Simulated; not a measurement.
# AlP (F-43m): ε∞ along the axis against strain, fitted and tested on a withheld row

The database entry behind the starting cell differs from later determinations by our own check (0.1 to 0.3 % short, probably kX units), so it need not match the best structure at ambient conditions.

System: AlP (F-43m), 1 Al and 1 P in the cell. From the study “AlP (F-43m) under uniaxial strain along [001]”.

Method: DFT LDA, scalar-relativistic, plane waves, PAW; PAW set soft_1. Settings shared by all rows: cutoff 420 eV. The PAW files were made for PBE; the program adapts parts of them to the functional of the run, but their partial waves stay those of PBE, an approximation that was not tested in this session. Only the zone centre was solved, so an instability at another wavevector cannot show here.

Stress is positive in compression; energies are extrapolated to zero smearing, and E0 is that at rest; the edges not held and the atoms are relaxed in each cell.

The table, with one value held back:

| strain (%) | ε∞ along the axis |
| --- | --- |
| -4 | ? |
| -3 | 8.2136 |
| -2 | 8.2445 |
| -1 | 8.2839 |
| 0 | 8.3316 |
| 1 | 8.3878 |
| 2 | 8.4522 |
| 3 | 8.5247 |
| 4 | 8.6053 |

Q: What ε∞ along the axis should the row at strain = -4 % hold? Fit a suitable law to the other rows.

**Law.** No simple law fixes how ε∞ follows the strain; it is smooth while the state stays the same, so a cubic is fitted. In symbols, ε∞ = c0 + c1 x + c2 x² + c3 x³, x in %.

**Fit.** Least squares on 8 rows gives c0 = 8.33166, c1 = 0.05198, c2 = 0.004166 and c3 = -1.4646e-5.

| strain (%) | computed | fit | computed − fit |
| --- | --- | --- | --- |
| -3 | 8.2136 | 8.21361 | -0.00001 |
| -2 | 8.2445 | 8.24448 | 0.00002 |
| -1 | 8.2839 | 8.28386 | 0.00004 |
| 0 | 8.3316 | 8.33166 | -0.00006 |
| 1 | 8.3878 | 8.38779 | 0.00001 |
| 2 | 8.4522 | 8.45217 | 0.00003 |
| 3 | 8.5247 | 8.52470 | 0.00000 |
| 4 | 8.6053 | 8.60530 | 0.00000 |

At zero strain ε∞ changes by 0.624 % for each percent of strain.

**Prediction.** At strain = -4 % the law predicts 8.19133. The computed value is 8.1913, within one unit of its last digit of the prediction. The row lies beyond the fitted rows, so this is an extrapolation. The miss is of the size of the rounding of the printed values.

Wall times in the study that this comes from, which may hold more runs than are used here (LDA, AlP, 2 atoms, cutoff 420 eV), all on 4 threads of Arm Neoverse V2, shared host:

| run | k-mesh | runs | wall time |
| --- | --- | --- | --- |
| cell relaxation | 8×8×8 | 1 | 1.4 s |
| cell relaxation | 12×12×12 | 9 | 1.8 to 6.5 s each |
| DFPT phonons | 12×12×12 | 9 | 16 to 50 s each |

[Hosts, paths, dates, database ids (printed as entryN), source tags and the programs' standing remarks are cut or masked in the printed files.]
